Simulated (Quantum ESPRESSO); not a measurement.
# Monolayer CaHBr: surface electronic structure, part 7 of 7

Wanted: the bands by layer, the work function or ionisation potential, and valence spectra of monolayer CaHBr.

Quantum ESPRESSO 7.5; DFT, PBEsol, plane waves, ultrasoft GBRV pseudopotentials, scalar-relativistic (the session's first sound run).

So far. Step 2 (The crystal that the slab is cut from): At this level the gap is 3.57 eV on the k-mesh of the self-consistent run, which can miss the band edges.

## (10) With spin–orbit coupling

Level of this step: DFT, PBEsol, plane waves, norm-conserving PseudoDojo pseudopotentials, with spin-orbit coupling (Quantum ESPRESSO).

The bands are solved at chosen points on the fixed potential.

Input file bands.in:

```
&control
  calculation = 'bands'
  prefix = 'pes'
  outdir = './tmp'
  pseudo_dir = './pp'
  verbosity = 'high'
/
&system
  ibrav = 0
  nat = 6
  ntyp = 3
  ecutwfc = 72.0
  ecutrho = 288.0
  occupations = 'smearing'
  nbnd = 52
  smearing = 'fd'
  degauss = 0.00147
  noncolin = .true.
  lspinorb = .true.
/
&electrons
  conv_thr = 3.6e-08
  mixing_beta = 0.3
  electron_maxstep = 120
  mixing_mode = 'local-TF'
  diago_full_acc = .true.
/
ATOMIC_SPECIES
Br 79.9040 Br.upf
Ca 40.0780 Ca.upf
H 1.0080 H.upf
CELL_PARAMETERS angstrom
 3.732187340 0.000000000 0.000000000
 0.000000000 3.732187340 0.000000000
 0.000000000 0.000000000 20.221260000
ATOMIC_POSITIONS crystal
Br 0.500000000 0.000000000 0.629639580
Ca 0.000000000 0.500000000 0.562987530
H 0.500000000 0.500000000 0.500000000
H 0.000000000 0.000000000 0.500000000
Ca 0.500000000 0.000000000 0.437012470
Br 0.000000000 0.500000000 0.370360420
K_POINTS crystal
61
 0.50000000 0.50000000 0.00000000 1
 0.47500000 0.47500000 0.00000000 1
 0.45000000 0.45000000 0.00000000 1
 0.42500000 0.42500000 0.00000000 1
 0.40000000 0.40000000 0.00000000 1
 0.37500000 0.37500000 0.00000000 1
 ! [... 53 more points ...]
 0.50000000 0.47500000 0.00000000 1
 0.50000000 0.50000000 0.00000000 1
```

Launch:

```console
> OMP_NUM_THREADS=1 mpirun -n 4 pw.x -nk 4 -in bands.in > bands.out
```

What it wrote:

```text
[banner, memory and clock lines left out]
Program PWSCF v.7.5 starts

          URL

     Atomic positions and unit cell read from directory:
     ./tmp/pes.save/

     Message from routine setup:
     using ibrav=0 with symmetry is DISCOURAGED, use correct ibrav instead

     G-vector sticks info

     bravais-lattice index     =            0
     lattice parameter (alat)  =       7.0528  a.u.
     unit-cell volume          =    1900.7793 (a.u.)^3
     number of atoms/cell      =            6
     number of atomic types    =            3
     number of electrons       =        36.00
     number of Kohn-Sham states=           52
     kinetic-energy cutoff     =      72.0000  Ry
     charge density cutoff     =     288.0000  Ry
     Exchange-correlation= PBESOL
                           (   1   4  10   8   0   0   0)
     Non magnetic calculation with spin-orbit

     celldm(1)=   7.052812  celldm(2)=   0.000000  celldm(3)=   0.000000
     celldm(4)=   0.000000  celldm(5)=   0.000000  celldm(6)=   0.000000

     crystal axes: (cart. coord. in units of alat)
               a(1) = (   1.000000   0.000000   0.000000 )
               a(2) = (   0.000000   1.000000   0.000000 )
               a(3) = (   0.000000   0.000000   5.418072 )

     reciprocal axes: (cart. coord. in units 2 pi/alat)
               b(1) = (  1.000000  0.000000  0.000000 )
               b(2) = (  0.000000  1.000000  0.000000 )
               b(3) = (  0.000000  0.000000  0.184567 )

     PseudoPot. # 1 for Br read from file:
     ./pp/Br.upf
     Pseudo is Norm-conserving + core correction, Zval =  7.0
     Generated using ONCVPSP code by D. R. Hamann
     Using radial grid of 1110 points, 10 beta functions with:
                l(1) =   0
                l(2) =   0
                l(3) =   1
                l(4) =   1
                l(5) =   1
                l(6) =   1
                l(7) =   2
                l(8) =   2
                l(9) =   2
               l(10) =   2

     PseudoPot. # 2 for Ca read from file:
     ./pp/Ca.upf
     Pseudo is Norm-conserving + core correction, Zval = 10.0
     Generated using ONCVPSP code by D. R. Hamann
     Using radial grid of 1746 points, 10 beta functions with:
                l(1) =   0
                l(2) =   0
                l(3) =   1
                l(4) =   1
                l(5) =   1
                l(6) =   1
                l(7) =   2
                l(8) =   2
                l(9) =   2
               l(10) =   2

     PseudoPot. # 3 for H  read from file:
     ./pp/H.upf
     Pseudo is Norm-conserving, Zval =  1.0
     Generated using ONCVPSP code by D. R. Hamann
     Using radial grid of 1180 points,  4 beta functions with:
                l(1) =   0
                l(2) =   0
                l(3) =   1
                l(4) =   1

     atomic species   valence    mass     pseudopotential
     Br                7.00    79.90400     Br( 1.00)
     Ca               10.00    40.07800     Ca( 1.00)
     H                 1.00     1.00800     H ( 1.00)

     16 Sym. Ops., with inversion, found ( 8 have fractional translation)

                                    s                        frac. trans.

      isym =  1     identity

 cryst.   s( 1) = (     1          0          0      )
                  (     0          1          0      )
                  (     0          0          1      )

 cart.    s( 1) = (  1.0000000  0.0000000  0.0000000 )
                  (  0.0000000  1.0000000  0.0000000 )
                  (  0.0000000  0.0000000  1.0000000 )

      isym =  2     180 deg rotation - cart. axis [0,0,1]

 cryst.   s( 2) = (    -1          0          0      )
                  (     0         -1          0      )
                  (     0          0          1      )

 cart.    s( 2) = ( -1.0000000  0.0000000  0.0000000 )
                  (  0.0000000 -1.0000000  0.0000000 )
                  (  0.0000000  0.0000000  1.0000000 )

      isym =  3     180 deg rotation - cart. axis [0,1,0]

 cryst.   s( 3) = (    -1          0          0      )    f =( -0.5000000 )
                  (     0          1          0      )       (  0.5000000 )
                  (     0          0         -1      )       (  0.0000000 )

 cart.    s( 3) = ( -1.0000000  0.0000000  0.0000000 )    f =( -0.5000000 )
                  (  0.0000000  1.0000000  0.0000000 )       (  0.5000000 )
                  (  0.0000000  0.0000000 -1.0000000 )       (  0.0000000 )

      isym =  4     180 deg rotation - cart. axis [1,0,0]

 cryst.   s( 4) = (     1          0          0      )    f =( -0.5000000 )
                  (     0         -1          0      )       ( -0.5000000 )
                  (     0          0         -1      )       (  0.0000000 )

 cart.    s( 4) = (  1.0000000  0.0000000  0.0000000 )    f =( -0.5000000 )
                  (  0.0000000 -1.0000000  0.0000000 )       ( -0.5000000 )
                  (  0.0000000  0.0000000 -1.0000000 )       (  0.0000000 )

      isym =  5     180 deg rotation - cart. axis [1,1,0]

 cryst.   s( 5) = (     0          1          0      )
                  (     1          0          0      )
                  (     0          0         -1      )

 cart.    s( 5) = (  0.0000000  1.0000000  0.0000000 )
                  (  1.0000000  0.0000000  0.0000000 )
                  (  0.0000000  0.0000000 -1.0000000 )

      isym =  6     180 deg rotation - cart. axis [1,-1,0]

 cryst.   s( 6) = (     0         -1          0      )
                  (    -1          0          0      )
                  (     0          0         -1      )

 cart.    s( 6) = (  0.0000000 -1.0000000  0.0000000 )
                  ( -1.0000000  0.0000000  0.0000000 )
                  (  0.0000000  0.0000000 -1.0000000 )

      isym =  7      90 deg rotation - cart. axis [0,0,-1]

 cryst.   s( 7) = (     0         -1          0      )    f =( -0.5000000 )
                  (     1          0          0      )       ( -0.5000000 )
                  (     0          0          1      )       (  0.0000000 )

 cart.    s( 7) = (  0.0000000  1.0000000  0.0000000 )    f =( -0.5000000 )
                  ( -1.0000000  0.0000000  0.0000000 )       ( -0.5000000 )
                  (  0.0000000  0.0000000  1.0000000 )       (  0.0000000 )

      isym =  8      90 deg rotation - cart. axis [0,0,1]

 cryst.   s( 8) = (     0          1          0      )    f =( -0.5000000 )
                  (    -1          0          0      )       (  0.5000000 )
                  (     0          0          1      )       (  0.0000000 )

 cart.    s( 8) = (  0.0000000 -1.0000000  0.0000000 )    f =( -0.5000000 )
                  (  1.0000000  0.0000000  0.0000000 )       (  0.5000000 )
[...]
k(   16) = (   0.1250000   0.1250000   0.0000000), wk =   0.0163934
[...]
cryst. coord.
[...]
k(   54) = (   0.5000000   0.3250000   0.0000000), wk =   0.0163934
        k(   55) = (   0.5000000   0.3500000   0.0000000), wk =   0.0163934
        k(   56) = (   0.5000000   0.3750000   0.0000000), wk =   0.0163934
        k(   57) = (   0.5000000   0.4000000   0.0000000), wk =   0.0163934
        k(   58) = (   0.5000000   0.4250000   0.0000000), wk =   0.0163934
        k(   59) = (   0.5000000   0.4500000   0.0000000), wk =   0.0163934
        k(   60) = (   0.5000000   0.4750000   0.0000000), wk =   0.0163934
        k(   61) = (   0.5000000   0.5000000   0.0000000), wk =   0.0163934

     Dense  grid:   156759 G-vectors     FFT dimensions: (  40,  40, 216)

     Dynamical RAM for                 wfc:      31.12 MB

     Dynamical RAM for     wfc (w. buffer):      31.12 MB

     Dynamical RAM for           str. fact:       7.18 MB

     Dynamical RAM for           local pot:       0.00 MB

     Dynamical RAM for          nlocal pot:      45.48 MB

     Dynamical RAM for                qrad:      10.71 MB

     Dynamical RAM for          rho,v,vnew:      60.34 MB

     Dynamical RAM for           G-vectors:      10.17 MB

     Dynamical RAM for          h,s,v(r/c):       0.50 MB

     Dynamical RAM for          <psi|beta>:       0.24 MB

     Dynamical RAM for                 psi:      62.24 MB

     Dynamical RAM for                hpsi:      62.24 MB

     Dynamical RAM for      wfcinit/wfcrot:      46.74 MB

     The potential is recalculated from file :
     ./tmp/pes.save/charge-density

     Starting wfcs are   40 randomized atomic wfcs +   12 random wfcs

     Band Structure Calculation
     Davidson diagonalization with overlap

     Computing kpt #:     1  of    16 on this pool
     c_bands:  5 eigenvalues not converged

     Computing kpt #:     2  of    16 on this pool
     c_bands:  8 eigenvalues not converged

     Computing kpt #:     3  of    16 on this pool
     c_bands:  3 eigenvalues not converged

     Computing kpt #:     4  of    16 on this pool
     c_bands:  2 eigenvalues not converged

     Computing kpt #:     5  of    16 on this pool
     c_bands:  1 eigenvalues not converged

     Computing kpt #:     6  of    16 on this pool
     c_bands:  2 eigenvalues not converged

     Computing kpt #:     7  of    16 on this pool
     c_bands:  2 eigenvalues not converged

     Computing kpt #:     8  of    16 on this pool
     c_bands:  2 eigenvalues not converged

     Computing kpt #:     9  of    16 on this pool
     c_bands:  2 eigenvalues not converged

     Computing kpt #:    10  of    16 on this pool
     c_bands:  2 eigenvalues not converged

     Computing kpt #:    11  of    16 on this pool

     Computing kpt #:    12  of    16 on this pool

     Computing kpt #:    13  of    16 on this pool

     Computing kpt #:    14  of    16 on this pool

     Computing kpt #:    15  of    16 on this pool

     Computing kpt #:    16  of    16 on this pool

     ethr =  1.00E-10,  avg # of iterations =105.9

     End of band structure calculation

          k = 0.5000 0.5000 0.0000 ( 19532 PWs)   bands (ev):

   -40.5793 -40.5793 -40.5793 -40.5793 -22.0242 -22.0242 -22.0242 -22.0242
   -21.6743 -21.6743 -21.6743 -21.6743 -21.6013 -21.6013 -21.6013 -21.6013
   -15.4012 -15.4012 -15.4012 -15.4012  -4.9021  -4.9021  -4.9021  -4.9021
    -4.6236  -4.6236  -4.6236  -4.6236  -3.6423  -3.6423  -3.6423  -3.6423
    -3.2024  -3.2024  -3.2024  -3.2024   2.3187   2.3187   2.3187   2.3187
     4.0203   4.0203   4.0203   4.0203   5.4593   5.4593   5.4593   5.4593
     5.5333   5.5333   5.5333   5.5334

          k = 0.4750 0.4750 0.0000 ( 19520 PWs)   bands (ev):

   -40.5795 -40.5795 -40.5793 -40.5793 -22.0247 -22.0247 -22.0229 -22.0229
   -21.6784 -21.6784 -21.6693 -21.6693 -21.6049 -21.6049 -21.5975 -21.5975
   -15.4028 -15.4028 -15.4027 -15.4027  -4.9012  -4.9012  -4.8939  -4.8939
    -4.6193  -4.6193  -4.6184  -4.6184  -3.6705  -3.6705  -3.6405  -3.6405
    -3.1977  -3.1977  -3.1837  -3.1837   2.3308   2.3308   2.3352   2.3352
     3.9857   3.9857   4.0315   4.0315   5.4192   5.4193   5.4384   5.4387
     5.4498   5.4503   5.4656   5.4678

          k = 0.4500 0.4500 0.0000 ( 19570 PWs)   bands (ev):

   -40.5801 -40.5801 -40.5795 -40.5795 -22.0245 -22.0245 -22.0209 -22.0209
   -21.6814 -21.6814 -21.6636 -21.6636 -21.6082 -21.6082 -21.5934 -21.5934
   -15.4078 -15.4078 -15.4071 -15.4071  -4.8908  -4.8908  -4.8773  -4.8773
    -4.6051  -4.6051  -4.6039  -4.6039  -3.7453  -3.7453  -3.6355  -3.6355
[...]
5.3015   5.3015   5.4592   5.4593

          k = 0.4250 0.4250 0.0000 ( 19568 PWs)   bands (ev):

[...]
5.1430   5.1430   5.4564   5.4564

          k = 0.4000 0.4000 0.0000 ( 19568 PWs)   bands (ev):

[...]
4.9804   4.9804   5.4527   5.4527

          k = 0.3750 0.3750 0.0000 ( 19598 PWs)   bands (ev):

[...]
4.8144   4.8144   5.4478   5.4478

          k = 0.3500 0.3500 0.0000 ( 19602 PWs)   bands (ev):

[...]
4.6445   4.6445   5.4413   5.4413

          k = 0.3250 0.3250 0.0000 ( 19600 PWs)   bands (ev):

[...]
4.5539   4.5539   5.4104   5.4108

          k = 0.3000 0.3000 0.0000 ( 19598 PWs)   bands (ev):

[...]
4.6445   4.6445   5.2718   5.2718

          k = 0.2750 0.2750 0.0000 ( 19606 PWs)   bands (ev):

[...]
4.6716   4.6716   5.2200   5.2257

          k = 0.2500 0.2500 0.0000 ( 19619 PWs)   bands (ev):

[...]
4.5277   4.5277   5.0846   5.0846

          k = 0.2250 0.2250 0.0000 ( 19645 PWs)   bands (ev):

[...]
4.3521   4.3521   4.9467   4.9467

          k = 0.2000 0.2000 0.0000 ( 19667 PWs)   bands (ev):

[...]
4.3331   4.3331   4.8120   4.8120

          k = 0.1750 0.1750 0.0000 ( 19675 PWs)   bands (ev):

[...]
4.3026   4.3026   4.6885   4.6885

          k = 0.1500 0.1500 0.0000 ( 19679 PWs)   bands (ev):

[...]
4.2641   4.2641   4.5775   4.5775

          k = 0.1250 0.1250 0.0000 ( 19691 PWs)   bands (ev):

[...]
4.2327   4.2327   4.4763   4.4763

[...]
k = 0.5000 0.3250 0.0000 ( 19558 PWs)   bands (ev):

[...]
5.2618   5.2618   5.2623   5.2623

          k = 0.5000 0.3500 0.0000 ( 19558 PWs)   bands (ev):

[...]
5.2934   5.2934   5.2945   5.2945

          k = 0.5000 0.3750 0.0000 ( 19566 PWs)   bands (ev):

[...]
5.3307   5.3307   5.3327   5.3327

          k = 0.5000 0.4000 0.0000 ( 19560 PWs)   bands (ev):

[...]
5.3709   5.3709   5.3742   5.3742

          k = 0.5000 0.4250 0.0000 ( 19546 PWs)   bands (ev):

[...]
5.4090   5.4090   5.4138   5.4138

          k = 0.5000 0.4500 0.0000 ( 19542 PWs)   bands (ev):

[...]
5.4393   5.4393   5.4442   5.4442

          k = 0.5000 0.4750 0.0000 ( 19514 PWs)   bands (ev):

[...]
-3.1993  -3.1993  -3.1936  -3.1936   2.3249   2.3249   2.3270   2.3270
     4.0120   4.0120   4.0164   4.0164   5.4491   5.4491   5.4555   5.4555
     5.4821   5.4821   5.4836   5.4836

          k = 0.5000 0.5000 0.0000 ( 19532 PWs)   bands (ev):

   -40.5793 -40.5793 -40.5793 -40.5793 -22.0242 -22.0242 -22.0242 -22.0242
   -21.6743 -21.6743 -21.6743 -21.6743 -21.6013 -21.6013 -21.6013 -21.6013
   -15.4012 -15.4012 -15.4012 -15.4012  -4.9021  -4.9021  -4.9021  -4.9021
    -4.6236  -4.6236  -4.6236  -4.6236  -3.6423  -3.6423  -3.6423  -3.6423
    -3.2024  -3.2024  -3.2024  -3.2024   2.3187   2.3187   2.3187   2.3187
     4.0203   4.0203   4.0203   4.0203   5.4593   5.4593   5.4593   5.4593
     5.5333   5.5333   5.5333   5.5333

     XML data file, pseudopotentials, collected wavefunctions

                                        0.00s GPU  (    1908 calls)
```

The job ended after 16 min (4 MPI ranks of Arm Neoverse V2, shared host; 64 min of CPU time).

Numbers from this step:

```yaml
gap_on_the_path: 4.074 eV
least_direct_gap_on_the_path: 4.101 eV
valence_top_on_path: 0.0135 eV
```

Electronic bands along the path, in eV, zero at the valence-band maximum; v1 is the highest filled band, c1 the lowest empty one:

```tsv
point	v4	v3	v2	v1
M	-0.92	-0.92	-0.92	-0.92
halfway	-0.40	-0.40	-0.35	-0.35
Γ	-0.42	-0.42	-0.01	-0.01
halfway	-0.29	-0.29	-0.16	-0.16
X	-0.44	-0.44	-0.44	-0.44
halfway	-0.66	-0.66	-0.62	-0.62
M	-0.92	-0.92	-0.92	-0.92
```

## (11) Outcome

```yaml
ionisation_potential: 6.79 eV
electron_affinity_kohn_sham: 2.69 eV
```

What this shows: The valence top of monolayer CaHBr lies 6.79 eV below the vacuum and the lowest empty level 2.69 eV without spin–orbit coupling (6.78 and 2.70 eV with it). The gap on the path is nearly direct (the least direct gap, at Γ, is within 0.03 eV). The scalar-relativistic gap is 0.53 eV wider than in the crystal as given, the usual direction, since the bands that disperse along the stacking narrow in few sheets; relaxation of the sheet may add to it. At 21.2 eV the valence spectrum has its highest listed peaks within 10.8 eV at 0.6 eV (Br 4p), 1.1 eV (Br 4p) and 1.7 eV (Br 4p). At 1486.7 eV the valence spectrum has its highest listed peaks within 13 eV at 0.7 eV (Br 4p), 1.1 eV (Br 4p) and 1.7 eV (Br 4p), and the deeper Ca 3p line at 19.4 eV is higher still (without the spin–orbit splitting that a measurement shows). The shell named is the one with most of the intensity, cross sections included, not always the one with most states there. In the main run, from 1486.7 eV towards hard X-rays the Br 4s share grows by 26 points, as its cross section falls more slowly with photon energy than those of the shells it gains on. The affinity uses the Kohn–Sham gap, which is too small, so the true affinity is lower and the true ionisation potential usually higher.

[Logs are printed without paths, hosts, clocks, repeated set-up lines and the standing remarks that a program may print on its own settings, such as how far it seeks lower states.]

[Hosts, paths, dates, database ids (printed as entryN), source tags and the programs' standing remarks are cut or masked in the printed files.]

[Maps of the electrostatic potential energy from the unnamed code leave out the sawtooth potential of an applied field or a dipole correction, so their vacuum need not be flat; work functions include it.]
